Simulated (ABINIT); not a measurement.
**HgS (P3_221): G0W0 with and without spin-orbit coupling**

Wanted: the effect of spin-orbit coupling on the quasiparticle gap of HgS (P3_221).

Main program and level: ABINIT 10.8.3; PBE and many-body steps on it, plane waves.

This is a report of a sequence of runs, with most program output left out.

## 1. Starting point

The structure is trigonal, space group P3_221 (No. 154). The conventional cell has a = 4.431 Å, b = 4.431 Å, c = 9.746 Å, α = 90.00°, β = 90.00°, γ = 120.00°. Nearest to Hg lie 2 S at 2.39 Å. S has 2 Hg at 2.39 Å nearest. Farther neighbours and most contacts between anions are not listed.

The cell and positions are those that the Materials Project relaxed with its own functionals (PBE, PBE+U or r2SCAN), kept fixed. Spin-orbit coupling is left out unless a step names it.

## 2. Empty states on the mesh, 3×3×1 mesh, 138 bands

This step: ABINIT 10.8.3; DFT, PBE, plane waves, norm-conserving pseudopotentials.

The sums over transitions need many empty states on a uniform mesh; this step solves for them.

Contents of run.abi:

```
acell 3*1.0 Angstrom
rprim 
  4.430708136521 0.000000000020 0.000000000000
  -2.215354068278 3.837105802972 0.000000000000
  0.000000000000 0.000000000000 9.745591000000
ntypat 2
znucl 80 16
natom 6
typat 1 1 1 2 2 2
xred 
  0.241550000000 0.000000000000 0.666666666667
  0.758450000000 0.758450000000 -0.000000000000
  0.000000000000 0.241550000000 0.333333333333
  0.543488000000 0.000000000000 0.166666666667
  0.456512000000 0.456512000000 0.500000000000
  0.000000000000 0.543488000000 0.833333333333
pp_dirpath "pseudos"
pseudos "Hg.upf, S.upf"
ecut 29
ngkpt 3 3 1
nshiftk 1
shiftk 0 0 0
kptopt 1
chksymbreak 0
iscf -2
irdden 1
istwfk *1
nband 138
nbdbuf 12
tolwfr 1e-09
nstep 60
prtvol 0
indata_prefix "in"
outdata_prefix "out"
tmpdata_prefix "tmp"
```

Launch:

```
> OMP_NUM_THREADS=1 mpirun -n 3 abinit run.abi > log
```

Run time: 35 s. Hardware: 3 MPI ranks of AMD EPYC 9R45, shared host; peak memory 0.36 GiB; 1.7 min of CPU time.

Numbers from this step:

* gap: 1.694 eV
* k of the valence top: 0, 0, 0
* k of the conduction bottom: 0, 0, 0
* least direct gap: 1.694 eV
* k points computed: 3
* lowest point of the top converged band, above the valence top: 33.36 eV

On this mesh the gap is 1.694 eV.

The density comes from a self-consistent run that is not shown.

## 3. Screening, 3×3×1 mesh, 126 bands, screening to 95.2 eV

The RPA dielectric matrix is built and inverted for each q.

This step: RPA screening on PBE, plane waves, norm-conserving pseudopotentials.

Changes to run.abi since step 2:

```diff
@@ -24,10 +24,11 @@
 chksymbreak 0
-iscf -2
-irdden 1
 istwfk *1
-nband 138
-nbdbuf 12
-tolwfr 1e-09
-nstep 60
-prtvol 0
+occopt 1
+irdwfk 1
+optdriver 3
+nband 126
+ecuteps 3.5
+inclvkb 0
+awtr 1
+symchi 1
 indata_prefix "in"
```

Launch:

```
> OMP_NUM_THREADS=1 mpirun -n 4 abinit run.abi > log
```

The job ended after 7.8 s (4 MPI ranks; peak memory 1 GiB).

This step gave:

* ε∞ with local fields, on this mesh, along the program's q direction: 6.786
* the same without local fields: 8.367
* plasma frequency: 25.48 eV
* plane waves in the screening matrix: 351

Local fields lower ε∞ by 19 %. On a Γ-centred mesh this coarse the value itself is usually too large, while a short band sum pulls it down.

## 4. Scalar-relativistic

The self-energy is evaluated for the states that the input lists, and the levels follow from it, in one-shot runs by the linearised quasiparticle equation.

This step: G0W0 on PBE, plane waves, norm-conserving pseudopotentials.

Changes to run.abi since step 3:

```diff
@@ -27,8 +27,15 @@
 irdwfk 1
-optdriver 3
+optdriver 4
 nband 126
+gwcalctyp 0
+ecutsigx 29
+symsigma 1
+nkptgw 1
+kptgw 
+  0.0000000000 0.0000000000 0.0000000000
+bdgw 
+  38 42
 ecuteps 3.5
-inclvkb 0
-awtr 1
-symchi 1
+irdscr 1
+ppmodel 1
 indata_prefix "in"
```

Wall time 4.6 s (4 MPI ranks); peak memory 0.84 GiB; 18 s of CPU time.

Numbers from this step:

```yaml
g0w0_gap_on_the_points_computed: 2.778 eV
starting_gap_on_the_mesh: 1.694 eV
k_of_the_valence_top: 0, 0, 0
k_of_the_conduction_bottom: 0, 0, 0
z_at_the_valence_top: 0.777
z_at_the_conduction_bottom: 0.799
least_direct_g0w0_gap_on_the_computed_points: 2.778 eV
```

The gap on the mesh goes from 1.69 eV to 2.78 eV, a correction of +1.08 eV.

## 5. Empty states on the mesh, 3×3×1 mesh, 276 bands

This step: DFT, PBE with spin-orbit coupling, plane waves, norm-conserving pseudopotentials.

Changes to run.abi since step 4:

```diff
@@ -19,2 +19,3 @@
 ecut 29
+nspinor 2
 ngkpt 3 3 1
@@ -24,18 +25,10 @@
 chksymbreak 0
+iscf -2
+irdden 1
 istwfk *1
-occopt 1
-irdwfk 1
-optdriver 4
-nband 126
-gwcalctyp 0
-ecutsigx 29
-symsigma 1
-nkptgw 1
-kptgw 
-  0.0000000000 0.0000000000 0.0000000000
-bdgw 
-  38 42
-ecuteps 3.5
-irdscr 1
-ppmodel 1
+nband 276
+nbdbuf 24
+tolwfr 1e-09
+nstep 60
+prtvol 0
 indata_prefix "in"
```

Launch:

```
> OMP_NUM_THREADS=1 mpirun -n 3 abinit run.abi > log
```

Run time: 4.6 min. Hardware: 3 MPI ranks; peak memory 0.56 GiB; 14 min of CPU time.

This step gave:

- gap: 1.701 eV
- k of the valence top: 0, 0, 0
- k of the conduction bottom: 0, 0, 0
- least direct gap: 1.701 eV
- k points computed: 3
- lowest point of the top converged band, above the valence top: 33.36 eV

On this mesh the gap is 1.701 eV.

The density comes from a self-consistent run that is not shown, made with spin-orbit coupling and fully relativistic files.

## 6. Screening, 3×3×1 mesh, 252 bands, screening to 95.2 eV

This step: RPA screening on PBE with spin-orbit coupling, plane waves, norm-conserving pseudopotentials.

Changes to run.abi since step 5:

```diff
@@ -25,10 +25,11 @@
 chksymbreak 0
-iscf -2
-irdden 1
 istwfk *1
-nband 276
-nbdbuf 24
-tolwfr 1e-09
-nstep 60
-prtvol 0
+occopt 1
+irdwfk 1
+optdriver 3
+nband 252
+ecuteps 3.5
+inclvkb 0
+awtr 1
+symchi 1
 indata_prefix "in"
```

Launch:

```
> OMP_NUM_THREADS=1 mpirun -n 4 abinit run.abi > log
```

It took 63 s on 4 MPI ranks; peak memory 3 GiB.

Numbers from this step:

* ε∞ with local fields, on this mesh, along the program's q direction: 6.852
* the same without local fields: 8.419
* plasma frequency: 25.48 eV
* plane waves in the screening matrix: 351

## 7. With spin-orbit coupling

This step: G0W0 on PBE with spin-orbit coupling, plane waves, norm-conserving pseudopotentials.

Changes to run.abi since step 6:

```diff
@@ -28,8 +28,15 @@
 irdwfk 1
-optdriver 3
+optdriver 4
 nband 252
+gwcalctyp 0
+ecutsigx 29
+symsigma 0
+nkptgw 1
+kptgw 
+  0.0000000000 0.0000000000 0.0000000000
+bdgw 
+  75 82
 ecuteps 3.5
-inclvkb 0
-awtr 1
-symchi 1
+irdscr 1
+ppmodel 1
 indata_prefix "in"
```

Wall time 44 s (4 MPI ranks); peak memory 2 GiB.

Numbers from this step:

| Item | Value |
| --- | --- |
| G0W0 gap on the points computed | 2.78 eV |
| starting gap on the mesh | 1.701 eV |
| k of the valence top | 0, 0, 0 |
| k of the conduction bottom | 0, 0, 0 |
| Z at the valence top | 0.777 |
| Z at the conduction bottom | 0.799 |
| least direct G0W0 gap on the computed points | 2.78 eV |

Against G0W0 in ABINIT (3×3×1 mesh, 126 bands, screening to 95.2 eV, Godby-Needs plasmon pole), the gap moves by +0.002 eV.

## 8. The runs together

Times are wall times on 4 MPI ranks of AMD EPYC 9R45, shared host, good to a factor of about two. A run's time includes the screening step that it read.

```
                     run   mesh  bands  screening cutoff (eV)  DFT gap (eV)  gap on the mesh (eV)  direct (eV)  ε∞ used     time
     scalar-relativistic  3×3×1    126                   95.2         1.694                 2.778        2.778     6.79     12 s
with spin-orbit coupling  3×3×1    252                   95.2         1.701                 2.780        2.780     6.85  1.8 min
```

## 9. Summary of results

```json
{"scalar-relativistic": "2.778 eV", "with spin-orbit coupling": "2.780 eV", "known limits": "not at the basis limit; screening head approximate; no spin-orbit coupling in some runs; coarse k mesh"}
```

With spin-orbit coupling: +0.002 eV against scalar-relativistic, +0.007 eV of it in the start. Bands and cutoff are finite, so the gap is not at the basis limit. The miss can reach some tenths of an eV and take either sign; the mesh is an error of its own. In the G0W0 runs levels were corrected at 1 k point alone, so a gap called «on the mesh» is the least over those, and an edge elsewhere would be missed. The 3×3×1 mesh is coarse for this cell, which bears on the long-range parts of exchange and screening. The long-wavelength limit of the screening leaves out the non-local commutator, which shifts ε∞.

[Paths, hosts, dates, memory and timing lines, banners, echoed tables and standing remarks are left out of the program output.]

[Logs are printed without paths, hosts, clocks, repeated set-up lines and the standing remarks that a program may print on its own settings, such as how far it seeks lower states.]

[Runs of the session that timed out or met a known fault of the program may be left out.]

[Hosts, paths, dates, database ids (printed as entryN), source tags and the programs' standing remarks are cut or masked in the printed files.]

[G0W0 gaps are taken among the corrected bands and points alone; a level outside them can change the order at an edge.]

[Where the unnamed code stands beside ABINIT at settings called matched, ABINIT's density can come from a denser mesh and the files from another edition; pairs whose starting gaps differed by over 0.03 eV were left out, so agreement reads better than it is.]
